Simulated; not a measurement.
## Polarisability and absorbance of two-dimensional SbAs (model structure)

Wanted: the polarisability per area and the absorbance of a SbAs (model structure) sheet. The structure is a model built here, which may or may not match a known phase.

Method: DFT, PBE, plane-wave PAW, default files, scalar-relativistic, independent-particle optical response without local fields.

### 1. The starting structure

The cell holds 2 atoms: 1 Sb and 1 As. Cell: a = 4.048 Å, b = 4.048 Å, c = 26.632 Å, α = 90.0°, β = 90.0°, γ = 60.0°. All Bi replaced by As in a single layer of BiSb. Vacuum lies along c. The height across the vacuum is the one that the program set for its solve, not the one typed.

### 2. Relaxation

The structure was built or cut out here, so it is relaxed before any spectrum is computed.

This step: DFT, PBE, plane-wave PAW, default files, scalar-relativistic, relaxation.

Contents of input.yaml:

```yaml
crystal:
  lattice:
    - [4.04766922, 0.0, 0.0]
    - [2.02383461, 3.50538437, 0.0]
    - [0.0, 0.0, 17.55749934]
  atoms:
    - { symbol: Sb, position: [0.0, 0.0, 0.54032064] }
    - { symbol: As, position: [0.33333333, 0.33333333, 0.45967936] }
  periodic: [true, true, false]
kpoints:
  mp_grid: { grid: [8, 8, 1] }
scf:
  occupations: { method: fermi_dirac, width: 0.05 }
hamiltonian:
  xc: pbe
  pseudopotentials: { kind: paw }
output:
  forces: true
  stress: true
relax:
  f_tol: 0.02
  max_steps: 50
  cell: {}
```

Command:

```
$ dft run input.yaml --threads 4 --pin off --max-ram 8192MiB --backend cpu --events-out ev --progress --plain --runs-dir out
```

Numbers of over 12 decimals in the logs are rounded to 6 here.

The program printed:

```text
Warning: crystal.periodic: the lattice vector that does not repeat stood 0.000° off the slab's normal, 17.557 Å along it as the deck builds it. The run solves the slab on a vector along the normal, 26.632 Å long, with every atom where it was (on the deck's vector they left 16.14 Å outside them, and the widest stretch free of ions among them is 1.42 Å). A fractional position that the run reports is one of the run's ce [...]
crystal.periodic: the lattice vector that does not repeat stood 0.000° off the slab's normal, 17.557 Å along it as the deck builds it. The run solves the slab on a vector along the normal, 26.632 Å long, with every atom where it was (on the deck's vector they left 16.14 Å outside them, and the widest stretch free of ions among them is 1.42 Å). A fractional position that the run reports is one of the run's cell, which [...]
Engine: dft, x86_64-unknown-linux-gnu
Pseudopotentials: kind: paw
Pseudopotential: Sb, paw, valence charge 15, recommended cutoff 420 eV (normal), Sb.paw
Pseudopotential: As, paw, valence charge 15, recommended cutoff 420 eV (normal), As.paw
Functional definition: PBE
  parameter kappa = 0.804
  parameter beta = 0.066725
  exchange = pbe_x(kappa = kappa, mu = beta*pi^2/3)
  correlation = pbe_c(beta = beta)
Crystal: 2 atoms, lattice volume = 377.868 Å³
Basis set: ecut = 420 eV, 7385 PW (Γ), exchange–correlation on 60×60×360 points (8 copies of the dense FFT grid, shifted against one another)
Bands: 19, of which v1, the nominal top of the filled ones, is band 15 counted from 1 (14 counted from 0)
Symmetry: 6 space group operations
Space group: P3m1 (ITA 156), of the structure as read, at distance tolerance 7.2e-5 Å
k-points: 10 of 64 (time reversal used)
Non-local potential: Sb, projectors of the file, l = 0: 2, l = 1: 2, l = 2: 2, l = 3: 2
Non-local potential: As, projectors of the file, l = 0: 2, l = 1: 2, l = 2: 3, l = 3: 1
PAW form: soft (Blöchl's): semilocal exchange-correlation on the pseudo side does not see the compensation charge
PAW one-centre angular grid: Sb, 590 points (default); XC on 64 Gauss nodes
PAW one-centre angular grid: As, 590 points (default); XC on 64 Gauss nodes
Initial density: superposition of atomic densities (neutral atoms: chi_scale 0, normalization atom), corrected by the library's trained network
Initial wavefunctions: pseudopotential atomic-orbital guess
Functional: x = pbe(κ = 0.804, μ = 0.219515), c = pbe(β = 0.066725)
SCF iter   1: F=—  HF=-11340.455985 eV  |F-HF|=—  |Δ(HF+E_count)|=         —  Δρ=1.17e-3  dr2=5.20e-2  ethr=1.77e-3  ⟨swp⟩=10.9  Hψ=1378  notcnv=0
preconditioner: auto → none  [insulator: Δε(μ)=0.998 eV  Ē_g=8.340 eV  σ=0.050 eV  W_gap=1.00  n_scr=14 (ndim 8)  ℏωp=6.0 eV  f_vac=0.789  D(μ)=0.00/eV (n_scr^D=0)  ε∞_Penn≈1.5]
SCF iter   2: F=—  HF=-11340.505049 eV  |F-HF|=—  |Δ(HF+E_count)|=   4.91e-2  Δρ=3.41e-3  dr2=4.57e-1  ethr=1.73e-4  ⟨swp⟩=4.5  Hψ=495  notcnv=0
SCF iter   3: F=—  HF=-11340.450314 eV  |F-HF|=—  |Δ(HF+E_count)|=   5.47e-2  Δρ=3.36e-4  dr2=5.12e-4  ethr=1.73e-4  ⟨swp⟩=4.5  Hψ=489  notcnv=0
SCF iter   4: F=—  HF=-11340.451228 eV  |F-HF|=—  |Δ(HF+E_count)|=   9.14e-4  Δρ=2.61e-4  dr2=3.43e-4  ethr=1.71e-6  ⟨swp⟩=4.0  Hψ=496  notcnv=0
SCF iter   5: F=—  HF=-11340.451193 eV  |F-HF|=—  |Δ(HF+E_count)|=   3.53e-5  Δρ=1.20e-4  dr2=8.25e-5  ethr=1.14e-6  ⟨swp⟩=2.3  Hψ=304  notcnv=0
SCF iter   6: F=—  HF=-11340.451186 eV  |F-HF|=—  |Δ(HF+E_count)|=   6.88e-6  Δρ=3.00e-5  dr2=4.87e-6  ethr=2.75e-7  ⟨swp⟩=2.0  Hψ=310  notcnv=0
SCF iter   7: F=—  HF=-11340.451185 eV  |F-HF|=—  |Δ(HF+E_count)|=   1.25e-6  Δρ=5.68e-6  dr2=1.55e-7  ethr=1.62e-8  ⟨swp⟩=2.9  Hψ=325  notcnv=0
SCF iter   8: F=-11340.451184 eV  HF=-11340.451184 eV  |F-HF|=6.71e-9  |Δ(HF+E_count)|=   3.10e-8  Δρ=1.19e-6  dr2=5.30e-9  ethr=3.33e-10  ⟨swp⟩=6.7  Hψ=746  notcnv=0
SCF 1 converged in 8 iterations: F = -11340.451184 eV  dr2 = 5.30e-9
  greatest PAW one-centre occupation: 0.999 electrons in one spin orbital (limit 2), on the As atom at site 1 (counted from 0), in its partial waves of l = 2
relax step   1: F+E_penalty+E_count = -11340.45118447 eV  Δ(F+E_penalty+E_count) = +0.000e0 eV  max|allowed force component| = 3.343e-1 eV/Å  Δτ_max = 0.0000 Å  P = -1.629 N/m  Ω = 377.868 Å³  fix = [c, alpha, beta]  reactions: c -0.000 N/m  (8 SCF iters, dr2 threshold 1.00e-7 eV, accepted)
Crystal: 2 atoms, lattice volume = 353.679 Å³
Basis set: ecut = 420 eV, 7001 PW (Γ), exchange–correlation on 60×60×360 points (8 copies of the dense FFT grid, shifted against one another)
Initial density: handed on by an earlier stage of this run
Initial wavefunctions: those handed on with the density
iter 1 solved again at ethr=2.05e-4 eV; its pass at ethr=3.10e-3 eV (dr2=6.14e-2 eV) is discarded
SCF iter   1: F=—  HF=-11340.450428 eV  |F-HF|=—  |Δ(HF+E_count)|=         —  Δρ=3.03e-3  dr2=6.39e-2  ethr=2.05e-4  ⟨swp⟩=2.2  Hψ=1465  notcnv=0
preconditioner: auto → none  [insulator: Δε(μ)=1.284 eV  Ē_g=8.250 eV  σ=0.050 eV  W_gap=1.00  n_scr=14 (ndim 8)  ℏωp=6.2 eV  f_vac=0.777  D(μ)=0.00/eV (n_scr^D=0)  ε∞_Penn≈1.6]
SCF iter   2: F=—  HF=-11340.437460 eV  |F-HF|=—  |Δ(HF+E_count)|=   1.30e-2  Δρ=2.03e-3  dr2=7.48e-2  ethr=2.05e-4  ⟨swp⟩=4.4  Hψ=441  notcnv=0
SCF iter   3: F=—  HF=-11340.451313 eV  |F-HF|=—  |Δ(HF+E_count)|=   1.39e-2  Δρ=2.33e-3  dr2=2.17e-1  ethr=2.05e-4  ⟨swp⟩=5.4  Hψ=381  notcnv=0  defer=1  recentre
SCF iter   4: F=—  HF=-11340.430047 eV  |F-HF|=—  |Δ(HF+E_count)|=   2.13e-2  Δρ=8.29e-4  dr2=1.19e-3  ethr=2.05e-4  ⟨swp⟩=3.6  Hψ=365  notcnv=0
SCF iter   5: F=—  HF=-11340.430111 eV  |F-HF|=—  |Δ(HF+E_count)|=   6.38e-5  Δρ=1.52e-4  dr2=1.52e-4  ethr=3.97e-6  ⟨swp⟩=3.1  Hψ=338  notcnv=0
SCF iter   6: F=—  HF=-11340.430108 eV  |F-HF|=—  |Δ(HF+E_count)|=   3.43e-6  Δρ=5.34e-5  dr2=6.01e-6  ethr=5.07e-7  ⟨swp⟩=2.3  Hψ=247  notcnv=0
SCF iter   7: F=-11340.430108 eV  HF=-11340.430109 eV  |F-HF|=2.04e-7  |Δ(HF+E_count)|=   6.77e-7  Δρ=8.82e-6  dr2=1.87e-7  ethr=6.67e-10  ⟨swp⟩=6.0  Hψ=1022  notcnv=0
SCF 2 converged in 7 iterations: F = -11340.430108 eV  dr2 = 1.87e-7
relax step   2: F+E_penalty+E_count = -11340.43010837 eV  Δ(F+E_penalty+E_count) = +2.108e-2 eV  max|allowed force component| = 1.337e0 eV/Å  Δτ_max = 0.1101 Å  P = -1.427 N/m  Ω = 353.679 Å³  energy of the carried Pulay correction = +6.284e-4 eV  fix = [c, alpha, beta]  (7 SCF iters, dr2 threshold 2.00e-7 eV, rejected (line search))
Crystal: 2 atoms, lattice volume = 365.994 Å³
Basis set: ecut = 420 eV, 7241 PW (Γ), exchange–correlation on 60×60×360 points (8 copies of the dense FFT grid, shifted against one another)
iter 1 solved again at ethr=9.29e-5 eV; its pass at ethr=3.10e-3 eV (dr2=2.79e-2 eV) is discarded
SCF iter   1: F=—  HF=-11340.510668 eV  |F-HF|=—  |Δ(HF+E_count)|=         —  Δρ=2.05e-3  dr2=2.85e-2  ethr=9.29e-5  ⟨swp⟩=2.3  Hψ=1413  notcnv=0
preconditioner: auto → none  [insulator: Δε(μ)=1.525 eV  Ē_g=8.351 eV  σ=0.050 eV  W_gap=1.00  n_scr=14 (ndim 8)  ℏωp=6.1 eV  f_vac=0.787  D(μ)=0.00/eV (n_scr^D=0)  ε∞_Penn≈1.5]
SCF iter   2: F=—  HF=-11340.502706 eV  |F-HF|=—  |Δ(HF+E_count)|=   7.96e-3  Δρ=1.20e-3  dr2=1.66e-2  ethr=9.29e-5  ⟨swp⟩=3.1  Hψ=363  notcnv=0
SCF iter   3: F=—  HF=-11340.507996 eV  |F-HF|=—  |Δ(HF+E_count)|=   5.29e-3  Δρ=1.31e-3  dr2=6.44e-2  ethr=5.55e-5  ⟨swp⟩=4.4  Hψ=384  notcnv=0  recentre
SCF iter   4: F=—  HF=-11340.500805 eV  |F-HF|=—  |Δ(HF+E_count)|=   7.19e-3  Δρ=5.13e-4  dr2=5.39e-4  ethr=5.55e-5  ⟨swp⟩=3.0  Hψ=303  notcnv=0
SCF iter   5: F=—  HF=-11340.500734 eV  |F-HF|=—  |Δ(HF+E_count)|=   7.09e-5  Δρ=6.88e-5  dr2=9.67e-6  ethr=1.80e-6  ⟨swp⟩=3.3  Hψ=364  notcnv=0
SCF iter   6: F=—  HF=-11340.500734 eV  |F-HF|=—  |Δ(HF+E_count)|=   4.12e-8  Δρ=1.76e-5  dr2=7.64e-7  ethr=3.22e-8  ⟨swp⟩=3.5  Hψ=408  notcnv=0
SCF iter   7: F=—  HF=-11340.500739 eV  |F-HF|=—  |Δ(HF+E_count)|=   5.39e-6  Δρ=4.76e-6  dr2=5.74e-8  ethr=2.55e-9  ⟨swp⟩=4.0  Hψ=391  notcnv=0
SCF iter   8: F=—  HF=-11340.500739 eV  |F-HF|=—  |Δ(HF+E_count)|=   7.81e-9  Δρ=1.24e-6  dr2=2.68e-9  ethr=1.91e-10  ⟨swp⟩=3.7  Hψ=410  notcnv=0
SCF iter   9: F=—  HF=-11340.500739 eV  |F-HF|=—  |Δ(HF+E_count)|=   1.20e-9  Δρ=1.32e-7  dr2=6.22e-11  ethr=8.94e-12  ⟨swp⟩=2.9  Hψ=411  notcnv=0
SCF iter  10: F=-11340.500739 eV  HF=-11340.500739 eV  |F-HF|=0.00e0  |Δ(HF+E_count)|=  1.82e-11  Δρ=4.45e-8  dr2=3.85e-12  ethr=1.00e-12  ⟨swp⟩=9.0  Hψ=1024  notcnv=0
SCF 3 converged in 10 iterations: F = -11340.500739 eV  dr2 = 3.85e-12
relax step   3: F+E_penalty+E_count = -11340.50073900 eV  Δ(F+E_penalty+E_count) = -4.955e-2 eV  max|allowed force component| = 1.257e-1 eV/Å  Δτ_max = 0.0342 Å  P = -1.375 N/m  Ω = 365.994 Å³  energy of the carried Pulay correction = +3.034e-4 eV  fix = [c, alpha, beta]  reactions: c -0.000 N/m  (10 SCF iters, accepted)
[...]
relax step   4: F+E_penalty+E_count = -11340.52745393 eV  Δ(F+E_penalty+E_count) = -2.671e-2 eV  max|allowed force component| = 3.023e-1 eV/Å  Δτ_max = 0.0212 Å  P = -0.638 N/m  Ω = 351.195 Å³  energy of the carried Pulay correction = +6.953e-4 eV  fix = [c, alpha, beta]  reactions: c -0.000 N/m  (7 SCF iters, dr2 threshold 2.00e-7 eV, accepted)
[...]
relax step   5: F+E_penalty+E_count = -11340.53521650 eV  Δ(F+E_penalty+E_count) = -7.763e-3 eV  max|allowed force component| = 1.762e-2 eV/Å  Δτ_max = 0.0093 Å  P = -0.054 N/m  Ω = 345.611 Å³  energy of the carried Pulay correction = +8.474e-4 eV  fix = [c, alpha, beta]  reactions: c -0.000 N/m  (6 SCF iters, dr2 threshold 2.00e-7 eV, accepted)
[...]
relax step   6: F+E_penalty+E_count = -11340.53527379 eV  Δ(F+E_penalty+E_count) = -5.728e-5 eV  max|allowed force component| = 6.131e-4 eV/Å  Δτ_max = 0.0004 Å  P = -0.004 N/m  Ω = 345.083 Å³  energy of the carried Pulay correction = +8.619e-4 eV  fix = [c, alpha, beta]  reactions: c -0.000 N/m  (5 SCF iters, dr2 threshold 5.65e-9 eV, accepted)
Basis set: ecut = 420 eV, 6809 PW (Γ), exchange–correlation on 54×54×360 points (8 copies of the dense FFT grid, shifted against one another)
Initial wavefunctions: pseudopotential atomic-orbital guess (no wavefunctions were taken with the density)
iter 1 solved again at ethr=9.58e-7 eV; its pass at ethr=3.10e-3 eV (dr2=2.87e-4 eV) is discarded
SCF iter   1: F=—  HF=-11340.534411 eV  |F-HF|=—  |Δ(HF+E_count)|=         —  Δρ=2.98e-5  dr2=4.75e-7  ethr=9.58e-7  ⟨swp⟩=4.7  Hψ=2003  notcnv=0
eigensolver tolerance schedule: the retry pair's looser diagonalisation over-reported the residual by 604.33 of it (diagonalisation noise at 0.23 of the residual, at the tolerance the schedule requests for it); recorded, not acted on — ethr = c·dr2/N_el stays at c = 1.0e-1
preconditioner: auto → none  [insulator: Δε(μ)=1.577 eV  Ē_g=8.584 eV  σ=0.050 eV  W_gap=1.00  n_scr=14 (ndim 8)  ℏωp=6.3 eV  f_vac=0.784  D(μ)=0.00/eV (n_scr^D=0)  ε∞_Penn≈1.5]
SCF iter   2: F=—  HF=-11340.534414 eV  |F-HF|=—  |Δ(HF+E_count)|=   3.24e-6  Δρ=1.55e-5  dr2=2.62e-7  ethr=1.58e-9  ⟨swp⟩=4.2  Hψ=502  notcnv=0
SCF iter   3: F=—  HF=-11340.534415 eV  |F-HF|=—  |Δ(HF+E_count)|=   7.85e-7  Δρ=1.12e-5  dr2=4.33e-6  ethr=8.74e-10  ⟨swp⟩=3.8  Hψ=397  notcnv=0  recentre
SCF iter   4: F=—  HF=-11340.534415 eV  |F-HF|=—  |Δ(HF+E_count)|=   4.81e-7  Δρ=4.38e-6  dr2=2.62e-8  ethr=8.74e-10  ⟨swp⟩=3.4  Hψ=391  notcnv=0
SCF iter   5: F=—  HF=-11340.534415 eV  |F-HF|=—  |Δ(HF+E_count)|=   2.84e-8  Δρ=6.97e-7  dr2=6.67e-10  ethr=8.73e-11  ⟨swp⟩=2.4  Hψ=347  notcnv=0
SCF iter   6: F=—  HF=-11340.534415 eV  |F-HF|=—  |Δ(HF+E_count)|=  5.58e-10  Δρ=2.20e-7  dr2=6.86e-11  ethr=2.22e-12  ⟨swp⟩=3.0  Hψ=396  notcnv=0
SCF iter   7: F=-11340.534415 eV  HF=-11340.534415 eV  |F-HF|=5.28e-11  |Δ(HF+E_count)|=  6.00e-11  Δρ=6.34e-8  dr2=5.59e-12  ethr=1.00e-12  ⟨swp⟩=9.3  Hψ=1063  notcnv=0
SCF 7 converged in 7 iterations: F = -11340.534415 eV  dr2 = 5.59e-12
relax step   7: F+E_penalty+E_count = -11340.53441482 eV  Δ(F+E_penalty+E_count) = +8.590e-4 eV  max|allowed force component| = 4.370e-4 eV/Å  Δτ_max = 0.0000 Å  P = -0.005 N/m  Ω = 345.083 Å³  fix = [c, alpha, beta]  reactions: c -0.000 N/m  stress off target by 4.68e-3 N/m on what of the cell is left free  SCF on the basis re-selected at this cell (its energy is not comparable with the rows above)  (7 SCF iters)
basis re-selected at this cell: Δ(F+E_penalty+E_count) = +8.590e-4 eV, ΔP = -0.001 N/m vs the last step (what re-selecting the basis moved, of the pressure what is left beyond the Pulay correction that the steps carried, after the strain that the cell walked since its last selection, with what the two solves' SCF thresholds leave and, on support functions, any second-order correction that the steps lacked; it is no measure of the basis error at this ecutwfc). The dense FFT grid was sized anew with the basis: this SCF ran on 27×27×180 points, the steps before it on 30×30×180, so part of this shift can come from that change (see relax.cell in the input reference). [rest of the remark cut]
SCF converged after 7 iterations
Free energy (F): -11340.534415 eV
Harris-Foulkes:  -11340.534415 eV  (|F-HF|=5.28e-11)
Internal energy: -11340.534415 eV  (E = F + TS)
E sigma→0 (E₀):  -11340.534415 eV
Entropy (-TS):   -0.000000 eV (-0.000 meV/atom)
Fermi energy:    -4.408671 eV
--- Per-component energies (eV) ---
  E_band       = -835.509013
  E_kinetic    = 308.260649
  E_local      = -38808.088255  (includes V_loc(G=0)·N_el)
  E_nonlocal   = -308.605024
  E_hartree    = 19204.122012
  E_xc         = -216.668088
  E_vxc        = -173.968226  (∫ρ·V_xc dr)
  E_paw        = -6409.871515  (= ΣΔE_a)
  E_vpaw       = -261.352183  (= ΣTr[D̂ρ^β])
  E_aug_tail   = 0.000007  (compensation charges beyond the density's cutoff)
  E_ewald      = 14890.315800
  E_smearing   = -0.000000  (= −TS)
  E_closure    = -0.000000  (closes the sum)
  Σ components = -11340.534415   (vs F -11340.534415, Δ=0.00e0)
--- Forces (eV/Å), atoms counted from 1 ---
  atom   1  Sb     0.00000000     0.00000000    -0.00043711
  atom   2  As     0.00000000    -0.00000000     0.00043694
  max |Σ_I F_I| component: 1.62e-7 eV/Å
--- 2D stress c σ (N/m, compression-positive) ---
       -0.004680       0.000000       0.000000
       -0.000000      -0.004680      -0.000000
        0.000000      -0.000000      -0.000000
  P = ½ c Tr σ = -0.0047 N/m
--- Relaxed structure (6 steps of the walk, 5 accepted, 1 SCFs on fresh bases) ---
  F+E_penalty+E_count = -11340.53441482 eV   max|allowed force component| = 4.370e-4 eV/Å   (the final SCF, on the basis selected at the relaxed cell)
  cell:  # Å, volume = 345.0825 Å³
    - [3.868090, 0, 0]
    - [1.934045, 3.349864, 0]
    - [0, 0, 26.631718]
  atoms:
    - { symbol: Sb, position: [-7.425666477206412e-17, -1.8293714314682055e-18, 0.357937] }
    - { symbol: As, position: [0.333333, 0.333333, 0.301333] }
```

Elapsed: 15 s, on 4 threads of Intel Xeon Platinum 8488C (Sapphire Rapids), shared host; peak memory 0.76 GiB.

With the open boundary the program solves in a cell lengthened to 26.6 Å along the normal; volumes below are of that cell.

Relaxation path:

| step | energy less that of the first step (eV) | largest force component (eV/Å) | volume (Å³) |
| --- | --- | --- | --- |
| 1 | 0.0000 | 0.3343 | 377.87 |
| 2 | 0.0211 | 1.3365 | 353.68 |
| 3 | -0.0496 | 0.1257 | 365.99 |
| 4 | -0.0763 | 0.3023 | 351.19 |
| 5 | -0.0840 | 0.0176 | 345.61 |
| 6 | -0.0841 | 0.0006 | 345.08 |
| 7* | -0.0832 | 0.0004 | 345.08 |

Relaxation steps marked * repeat the geometry before them on a plane-wave basis chosen anew for their cell, so energy and pressure can jump there. Relaxation step 2 was tried and not accepted.

The run keeps the 6 symmetry operations that it works with, so distortions that break them were not tested.

| cell as run | before | after | change |
| --- | --- | --- | --- |
| a (Å) | 4.048 | 3.868 | -4.4 % |
| b (Å) | 4.048 | 3.868 | -4.4 % |

The atoms that moved most (Å, along periodic axes as changes of fractional coordinates times the final cell, across vacuum about the mean position):

| atom | dx | dy | dz | length |
| --- | --- | --- | --- | --- |
| Sb1 | 0.000 | 0.000 | 0.046 | 0.046 |
| As2 | 0.000 | 0.000 | -0.046 | 0.046 |

Final coordinates:

```xyz
2
Lattice="3.8681 0.0000 0.0000 1.9340 3.3499 0.0000 0.0000 0.0000 26.6317" Properties=species:S:1:pos:R:3
Sb    0.0000    0.0000    9.5325
As    1.9340    1.1166    8.0250
```

The relaxation ends with a largest force component of 4.4e-4 eV/Å.

(Part 1 of 2 ends here.)

[Logs are printed without paths, hosts, clocks, repeated set-up lines and the standing remarks that a program may print on its own settings, such as how far it seeks lower states.]

[Hosts, paths, dates, database ids (printed as entryN), source tags and the programs' standing remarks are cut or masked in the printed files.]
